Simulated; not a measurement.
# AlN (F-43m): in-plane stress against strain, fitted and tested on a withheld row

System: AlN (F-43m), 1 N and 1 Al in the cell. From the study “AlN (F-43m): modes against biaxial strain in the (001) plane”.

Method: DFT PBE, scalar-relativistic, plane waves, PAW; PAW set soft_1. Settings shared by all rows: cutoff 420 eV. Only the zone centre was solved, so an instability at another wavevector cannot show here.

Stress is positive in compression; energies are extrapolated to zero smearing, and E0 is that at rest; the axis is the normal of the plane; the edges not held and the atoms are relaxed in each cell.

The table, with one value held back:

```csv
strain (%),in-plane stress (GPa)
-4,13.09
-3,?
-2,5.98
-1,2.86
0,0.00
1,-2.61
2,-4.99
3,-7.16
4,-9.14
```

**Question.** Choose a law, fit it, and give the withheld in-plane stress (strain = -3 %).

**Law.** Hooke's law makes the stress proportional to the strain at first, and higher-order elasticity bends the line, so a cubic is fitted; stress is positive in compression. In symbols, σ = c0 + c1 x + c2 x² + c3 x³, x in %, with in-plane stress in GPa.

**Fit.** Least squares on 8 rows gives c0 = 0.001326, c1 = -2.7306, c2 = 0.12338 and c3 = -0.0030024.

```csv
strain (%),computed,fit,computed − fit
-4,13.09,13.090,0.000
-2,5.98,5.980,0.000
-1,2.86,2.858,0.002
0,0.00,0.001,-0.001
1,-2.61,-2.609,-0.001
2,-4.99,-4.990,0.000
3,-7.16,-7.161,0.001
4,-9.14,-9.139,-0.001
```

The slope at zero strain gives a biaxial modulus of −100 c1 = 273 GPa in the (001) plane.

**Prediction.** At strain = -3 % the law predicts 9.385 GPa. The computed value is 9.38 GPa, within one unit of its last digit of the prediction. The row lies between fitted rows, so this is an interpolation. The miss is of the size of the rounding of the printed values.

Wall times in the study that this comes from, which may hold more runs than are used here (PBE, AlN, 2 atoms, cutoff 420 eV), all on 4 threads of Arm Neoverse V2, shared host:

| run | k-mesh | runs | wall time |
| --- | --- | --- | --- |
| cell relaxation | 10×10×10 | 1 | 2.1 s |
| cell relaxation | 12×12×12 | 9 | 0.93 to 4.5 s each |
| DFPT phonons | 12×12×12 | 9 | 4.6 to 27 s each |

[Logs are printed without paths, hosts, clocks, repeated set-up lines and the standing remarks that a program may print on its own settings, such as how far it seeks lower states.]

[Hosts, paths, dates, database ids (printed as entryN), source tags and the programs' standing remarks are cut or masked in the printed files.]
